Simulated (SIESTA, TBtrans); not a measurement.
# Green-function transport: point contact of two Cu(111) tips, apexes (Cu and Cu) 2.92 Å apart as built, 3 x 3 cell (relaxed at zero bias, lead layers held), part 2 of 2

The experiment to be met: in break junctions of the monovalent metals, Cu among them, the last plateau before tunnelling lies close to 1 G0 and is taken as a one-atom contact (Quantum properties of atomic-sized conductors (review, 2002), arXiv cond-mat/0208239). Aim: how much does the transmission of point contact of two Cu(111) tips, apexes (Cu and Cu) 2.92 Å apart as built, 3 x 3 cell (relaxed at zero bias, lead layers held) hang on the level of theory, and what does each level cost? The current runs along the third cell vector; the first and last atoms are layers of the leads.

SIESTA 5.4.2 and TBtrans 5.4.2; PBE, numerical atomic orbitals (SZP), PseudoDojo norm-conserving files converted to PSML; other levels are named step by step (the session's first sound run).

So far, transmission at the Fermi level: step 5 (T(E) at 0 V, case PBE, SZP, periodic) 0.547. Also open channels of the lead: step 5 7.31.

In doubt: a PseudoDojo file used here is known to give poor structures and forces (step 7), which bears on pressures, cells, forces and phonons.

### Step 7. T(E) at 0 V, case basis SZ

This step: PBE, numerical atomic orbitals (SZ), PseudoDojo norm-conserving files converted to PSML; Hamiltonian of the periodic cell between leads' self-energies (TBtrans 5.4.2).

The input, TBT.fdf:

```
TS.Voltage 0 eV
TBT.HS DEV.TSHS
%block TBT.k
  4 0 0 0.0
  0 4 0 0.0
  0 0 1 0.0
%endblock TBT.k
%block TBT.Contour.line
  from -0.62 eV to 0.62 eV
  delta 0.04 eV
  method mid-rule
%endblock TBT.Contour.line
TBT.T.Bulk true
TBT.DOS.Gf true
TBT.T.Eig 5
TBT.Elecs.Eta 0.0001 eV
%include DEV.fdf
```

The run is started by

```sh
OMP_NUM_THREADS=1 mpirun -n 8 tbtrans TBT.fdf > sz.tbt0.out
```

Wall time 2.3 min (8 MPI ranks of Arm Neoverse N1, shared host); peak memory 0.56 GiB.

One spin. Table of transmission by energy, zero at the Fermi level:

```
energy (eV)  transmission
     -0.600         0.328
     -0.560         0.328
     -0.520         0.327
     -0.480         0.327
     -0.440         0.327
     -0.400         0.326
     -0.360         0.325
     -0.320         0.325
     -0.280         0.324
     -0.240         0.323
     -0.200         0.322
     -0.160         0.321
     -0.120         0.321
     -0.080         0.320
     -0.040         0.319
      0.000         0.318
      0.040         0.317
      0.080         0.316
      0.120         0.315
      0.160         0.314
      0.200         0.313
      0.240         0.312
      0.280         0.311
      0.320         0.310
      0.360         0.309
      0.400         0.309
      0.440         0.308
      0.480         0.307
      0.520         0.306
      0.560         0.306
      0.600         0.305
```

The conductance is 0.318 G0, 0.56 times that of the case PBE, SZP, periodic. At the Fermi level one eigenchannel carries it, with T = 0.32 (means over the transverse mesh).

### Step 8. Self-consistent junction, 0 V, case functional LDA

This step: LDA, numerical atomic orbitals (SZP), PseudoDojo norm-conserving files converted to PSML; periodic run of the junction (SIESTA 5.4.2).

Changed here: functional LDA. The functional moves the levels of the channel against the Fermi level. The electrode was run again at this level first.

The input, DEV.fdf:

```
SystemLabel DEV
NumberOfAtoms 71
NumberOfSpecies 1
%block ChemicalSpeciesLabel
  1 29 Cu
%endblock ChemicalSpeciesLabel
LatticeConstant 1.0 Ang
%block LatticeVectors
  7.721606 0.000000 0.000000
  3.860803 6.687107 0.000000
  0.000000 0.000000 23.725394
%endblock LatticeVectors
AtomicCoordinatesFormat Ang
%block AtomicCoordinatesAndAtomicSpecies
  0.000000 0.000000 1.050777 1
  1.286934 2.229036 1.050777 1
  2.573869 4.458071 1.050777 1
  2.573869 0.000000 1.050777 1
  3.860803 2.229036 1.050777 1
  5.147737 4.458071 1.050777 1
  5.147737 0.000000 1.050777 1
  6.434672 2.229036 1.050777 1
  7.721606 4.458071 1.050777 1
  1.286934 0.743012 3.152332 1
  2.573869 2.972048 3.152332 1
  3.860803 5.201083 3.152332 1
  3.860803 0.743012 3.152332 1
  5.147737 2.972048 3.152332 1
  6.434672 5.201083 3.152332 1
  6.434672 0.743012 3.152332 1
  7.721606 2.972048 3.152332 1
  9.008540 5.201083 3.152332 1
  2.573869 1.486024 5.253887 1
  3.860803 3.715059 5.253887 1
  5.147737 5.944095 5.253887 1
  5.147737 1.486024 5.253887 1
  6.434672 3.715059 5.253887 1
  7.721606 5.944095 5.253887 1
  7.721606 1.486024 5.253887 1
  9.008540 3.715059 5.253887 1
  10.295475 5.944095 5.253887 1
  5.147765 4.398750 7.150693 1
  3.912599 2.258941 7.150822 1
  6.383312 2.258720 7.150692 1
  5.149360 2.972985 9.069066 1
  5.149763 2.973218 12.550308 1
  5.148079 4.397202 14.468977 1
  3.914359 2.259957 14.469116 1
  6.382128 2.259765 14.468978 1
  2.573869 1.486024 16.369952 1
  3.860803 3.715059 16.369952 1
  5.147737 5.944095 16.369952 1
  5.147737 1.486024 16.369952 1
  6.434672 3.715059 16.369952 1
  7.721606 5.944095 16.369952 1
  7.721606 1.486024 16.369952 1
  9.008540 3.715059 16.369952 1
  10.295475 5.944095 16.369952 1
  0.000000 0.000000 18.471507 1
  1.286934 2.229036 18.471507 1
  2.573869 4.458071 18.471507 1
  2.573869 0.000000 18.471507 1
  3.860803 2.229036 18.471507 1
  5.147737 4.458071 18.471507 1
  5.147737 0.000000 18.471507 1
  6.434672 2.229036 18.471507 1
  7.721606 4.458071 18.471507 1
  1.286934 0.743012 20.573062 1
  2.573869 2.972048 20.573062 1
  3.860803 5.201083 20.573062 1
  3.860803 0.743012 20.573062 1
  5.147737 2.972048 20.573062 1
  6.434672 5.201083 20.573062 1
  6.434672 0.743012 20.573062 1
  7.721606 2.972048 20.573062 1
  9.008540 5.201083 20.573062 1
  2.573869 1.486024 22.674617 1
  3.860803 3.715059 22.674617 1
  5.147737 5.944095 22.674617 1
  5.147737 1.486024 22.674617 1
  6.434672 3.715059 22.674617 1
  7.721606 5.944095 22.674617 1
  7.721606 1.486024 22.674617 1
  9.008540 3.715059 22.674617 1
  10.295475 5.944095 22.674617 1
%endblock AtomicCoordinatesAndAtomicSpecies
XC.Functional LDA
XC.Authors PW92
PAO.BasisSize SZP
PAO.EnergyShift 0.01 Ry
PAO.SplitNorm 0.15
Mesh.Cutoff 250 Ry
ElectronicTemperature 300 K
Spin non-polarized
MaxSCFIterations 200
SCF.MustConverge true
SCF.DM.Tolerance 0.0001
SCF.H.Tolerance 0.001 eV
SCF.Mixer.Method Pulay
SCF.Mixer.Weight 0.05
SCF.Mixer.History 10
WriteMullikenPop 1
%block kgrid.MonkhorstPack
  3 0 0 0.0
  0 3 0 0.0
  0 0 1 0.0
%endblock kgrid.MonkhorstPack
%block TS.Elecs
  Left
  Right
%endblock TS.Elecs
%block TS.Elec.Left
  HS ELEC.TSHS
  chemical-potential Left
  semi-inf-direction -A3
  electrode-position 1
  bulk false
  Eta 0.0001 eV
  Out-of-core true
  tbt.Out-of-core false
%endblock TS.Elec.Left
%block TS.Elec.Right
  HS ELEC.TSHS
  chemical-potential Right
  semi-inf-direction +A3
  electrode-position end -1
  bulk false
  Eta 0.0001 eV
  Out-of-core true
  tbt.Out-of-core false
%endblock TS.Elec.Right
%block TS.ChemPots
  Left
  Right
%endblock TS.ChemPots
%block TS.ChemPot.Left
  mu V/2
  contour.eq
    begin
      C-Left
      T-Left
    end
%endblock TS.ChemPot.Left
%block TS.Contour.C-Left
  part circle
  from -130.0 eV + V/2 to -10 kT + V/2
  points 40
  method g-legendre
%endblock TS.Contour.C-Left
%block TS.Contour.T-Left
  part tail
  from prev to inf
  points 10
  method g-fermi
%endblock TS.Contour.T-Left
%block TS.ChemPot.Right
  mu -V/2
  contour.eq
    begin
      C-Right
      T-Right
    end
%endblock TS.ChemPot.Right
%block TS.Contour.C-Right
  part circle
  from -130.0 eV - V/2 to -10 kT - V/2
  points 40
  method g-legendre
%endblock TS.Contour.C-Right
%block TS.Contour.T-Right
  part tail
  from prev to inf
  points 10
  method g-fermi
%endblock TS.Contour.T-Right
TS.Elecs.Neglect.Principal true
TS.Contours.Eq.Pole 2.5 eV
%block TS.Contours.nEq
  neq
%endblock TS.Contours.nEq
%block TS.Contour.nEq.neq
  part line
  from -|V|/2 - 5 kT to |V|/2 + 5 kT
  delta 0.02 eV
  method mid-rule
%endblock TS.Contour.nEq.neq
SaveElectrostaticPotential true
DM.UseSaveDM true
SolutionMethod diagon
TS.HS.Save true
```

The run is started by

```sh
OMP_NUM_THREADS=1 mpirun -n 8 siesta DEV.fdf > lda.scf0.out
```

The job ended after 3.3 min (8 MPI ranks; peak memory 1.7 GiB).

The largest force on an atom between the electrode layers is 0.89 eV/Å; atoms there that the relaxation held count too.

### Step 9. T(E) at 0 V, case functional LDA

This step: LDA, numerical atomic orbitals (SZP), PseudoDojo norm-conserving files converted to PSML; Hamiltonian of the periodic cell between leads' self-energies (TBtrans 5.4.2).

TBT.fdf is that of step 7.

The run is started by

```sh
OMP_NUM_THREADS=1 mpirun -n 8 tbtrans TBT.fdf > lda.tbt0.out
```

The job ended after 4.9 min (8 MPI ranks; peak memory 0.81 GiB).

One spin. Table of transmission by energy, zero at the Fermi level:

```
energy (eV)  transmission
     -0.600         0.373
     -0.560         0.396
     -0.520         0.439
     -0.480         0.475
     -0.440         0.471
     -0.400         0.481
     -0.360         0.502
     -0.320         0.530
     -0.280         0.563
     -0.240         0.600
     -0.200         0.643
     -0.160         0.690
     -0.120         0.631
     -0.080         0.723
     -0.040         0.640
      0.000         0.553
      0.040         0.519
      0.080         0.509
      0.120         0.509
      0.160         0.514
      0.200         0.522
      0.240         0.531
      0.280         0.541
      0.320         0.551
      0.360         0.562
      0.400         0.574
      0.440         0.585
      0.480         0.597
      0.520         0.609
      0.560         0.621
      0.600         0.633
```

The conductance is 0.575 G0, 1.3 % over that of the case PBE, SZP, periodic. At the Fermi level one eigenchannel carries it, with T = 0.55 (means over the transverse mesh).

### Step 10. The ladder of levels

This step: transmission of one junction over levels of basis, functional and code, with cost (SIESTA post-processed).

The levels are set side by side. They share one geometry, unless a row names other leads, so they differ by the settings that each row names.

Times from shared hosts. Ladder, by row:

| level | program | T at E_F, sum over listed spins | conductance (G0) | r.m.s. of T(E) from the first row | core-minutes, all zero-bias steps |
| --- | --- | --- | --- | --- | --- |
| PBE, SZP, periodic | TBtrans | 0.5468 | 0.5677 | 0 | 72.16 |
| basis SZ | TBtrans | 0.3178 | 0.3178 | 0.2608 | 30.27 |
| functional LDA | TBtrans | 0.5532 | 0.5749 | 0.02014 | 74.87 |

1e-10 stands for smaller values and for energies where a level's lead has no channel. The transmission by energy, zero at the Fermi level:

```
energy (eV)  PBE, SZP, periodic  basis SZ  functional LDA
     -0.600               0.391     0.328           0.373
     -0.560               0.421     0.328           0.396
     -0.480               0.487     0.327           0.475
     -0.440               0.487     0.327           0.471
     -0.360               0.525     0.325           0.502
     -0.320               0.554     0.325           0.530
     -0.240               0.629     0.323           0.600
     -0.200               0.673     0.322           0.643
     -0.160               0.692     0.321           0.690
     -0.080               0.713     0.320           0.723
     -0.040               0.606     0.319           0.640
      0.000               0.547     0.318           0.553
      0.040               0.525     0.317           0.519
      0.080               0.520     0.316           0.509
      0.160               0.528     0.314           0.514
      0.200               0.537     0.313           0.522
      0.240               0.546     0.312           0.531
      0.320               0.567     0.310           0.551
      0.360               0.578     0.309           0.562
      0.440               0.600     0.308           0.585
      0.480               0.612     0.307           0.597
      0.560               0.636     0.306           0.621
      0.600               0.648     0.305           0.633
```

### Step 11. Results

| Quantity | Value |
| --- | --- |
| conductance, PBE, SZP, periodic | 0.568 G₀ |
| conductance, basis SZ | 0.318 G₀ |
| conductance, functional LDA | 0.575 G₀ |
| largest force component left on a free atom in the relaxation shown, at its settings | 0.0466 eV/Å |

**Reading.** The conductance is 0.568 G0 by PBE, SZP, periodic and spans 0.318 (basis SZ) to 0.575 G0 (functional LDA) over the 3 levels of the ladder counted here; side tests aren't counted. So the choice matters moderately. Against the experiment, the case PBE, SZP, periodic gives 0.568 G0, which is lower; 0 of the 3 cases fall between 0.9 and 1.05 G0. A histogram averages over many geometries, of which this is one. Among rungs that give a conductance the cost spans 30 to 75 core-minutes on shared hosts, where costs within about 30 % count as alike and the number of cycles enters too; among the ladder's rungs the cheapest within 10 % of the conductance by PBE, SZP, periodic is PBE, SZP, periodic or functional LDA, a match at the Fermi level that need not hold over the whole curve. The lower face lies in the electrode layer itself, so the junction's own Hamiltonian is kept there and the leads enter by their self-energies alone. The transverse mesh and the energy step were not refined, so the conductance is not shown to be converged. After the relaxation the apexes stand 3.48 Å apart. Of the session's 11 records, 2 are not shown: repeated electrode runs and relaxations, cycles of the same form as earlier ones, some side tests of settings, or summaries that rest on unsound runs.

[Logs are printed without paths, hosts, clocks, repeated set-up lines and the standing remarks that a program may print on its own settings, such as how far it seeks lower states.]

[Hosts, paths, dates, database ids (printed as entryN), source tags and the programs' standing remarks are cut or masked in the printed files.]
